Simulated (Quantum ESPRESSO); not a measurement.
# Calculated records

## Li2O (Fm-3m): interpolated phonons against the q mesh

It takes space group Fm-3m (No. 225, cubic). The conventional cell has a = 4.491 Å, b = 4.491 Å, c = 4.491 Å, α = 90.00°, β = 90.00°, γ = 90.00°. Nearest to Li lie 4 O at 1.94 Å. O has 8 Li at 1.94 Å nearest. Farther neighbours and most contacts between anions are not listed.

| Quantity | Value |
| --- | --- |
| method | DFT LDA, scalar-relativistic, plane waves, PseudoDojo norm-conserving pseudopotentials |
| program | Quantum ESPRESSO 7.5 |
| settings of one run | cutoff 84 Ry, 8×8×8 k-mesh, fixed occupations, response threshold 1.00e-18, field response on, 4×4×4 q-mesh |
| notes | The two densest meshes still part, so the bands between solved points are not converged. Each mesh is exact only on its own points: even meshes hold the zone-boundary points at one half, odd ones interpolate them. These are harmonic frequencies at zero temperature: anharmonic shifts and linewidths and thermal expansion are left out. |
| space group after relaxation | Fm-3m |
| volume per atom | 7.55 Å³ |
| gap on the k-mesh | 4.98 eV |
| highest optical zone-centre mode (no LO-TO term) | 562.8 cm⁻¹ |
| lowest optical zone-centre mode | 481.0 cm⁻¹ |
| highest mode moved by the LO-TO term | 741.9 cm⁻¹ |
| mean high-frequency dielectric constant | 2.90 |
| largest Born charge in size (third of the trace) | 1.78 e |
| mean static dielectric constant | 6.89 |
| q mesh | 4×4×4 |
| lowest mode on the q mesh (acoustic ones at the zone centre apart) | 193.1 cm⁻¹ |
| zero-point energy per atom | 85.2 meV |
| heat capacity at 300 K | 16.9 J/(mol atoms K) |
| vibrational entropy at 300 K | 11.4 J/(mol atoms K) |
| imaginary modes on the q mesh | none |

On the path the q mesh 1x1x1 and the q mesh 4x4x4 part by 61.5 cm⁻¹ in the root mean square and 202 cm⁻¹ at most; the first costs 4 % of the second's CPU time. On the path the q mesh 2x2x2 and the q mesh 4x4x4 part by 5.0 cm⁻¹ in the root mean square and 26 cm⁻¹ at most; the first costs 16 % of the second's CPU time.

Wall times in the study that this comes from, which may hold more runs than are used here (LDA, Li2O, 3 atoms), on shared hosts:

| program | run | k-mesh | cutoff | q-mesh | hardware | runs | wall time |
| --- | --- | --- | --- | --- | --- | --- | --- |
| Quantum ESPRESSO's pw.x | SCF | 6×6×6 to 8×8×8 | 84 Ry | – | 4 MPI ranks of Arm Neoverse V1 | 2 | 1.9 to 3.5 s each |
| Quantum ESPRESSO's pw.x | cell relaxation | 8×8×8 | 101 Ry | – | 4 MPI ranks of Arm Neoverse V1 | 1 | 16 s |
| Quantum ESPRESSO's ph.x | phonons by linear response | 8×8×8 | 84 Ry | 1×1×1 to 4×4×4 | 4 MPI ranks of Arm Neoverse V1 | 4 | 54 s to 22 min each |
| Quantum ESPRESSO's q2r.x | real-space force constants | 8×8×8 | 84 Ry | 1×1×1 to 4×4×4 | 1 thread of Arm Neoverse V1 | 4 | 0.46 to 0.49 s each |
| Quantum ESPRESSO's matdyn.x | phonon dispersion | 8×8×8 | 84 Ry | 1×1×1 to 4×4×4 | 1 thread of Arm Neoverse V1 | 3 | 0.47 to 0.51 s each |
| Quantum ESPRESSO's matdyn.x | phonon density of states | 8×8×8 | 84 Ry | 1×1×1 to 4×4×4 | 1 thread of Arm Neoverse V1 | 4 | 18 to 20 s each |
| Quantum ESPRESSO's dynmat.x | zone-centre modes, IR and Raman | 8×8×8 | 84 Ry | – | 1 thread of Arm Neoverse V1 | 2 | 0.46 to 0.47 s each |

Each time is that of one step. Some steps read the files of earlier runs, which need not all be listed here.

[Hosts, paths, dates, database ids (printed as entryN), source tags and the programs' standing remarks are cut or masked in the printed files.]
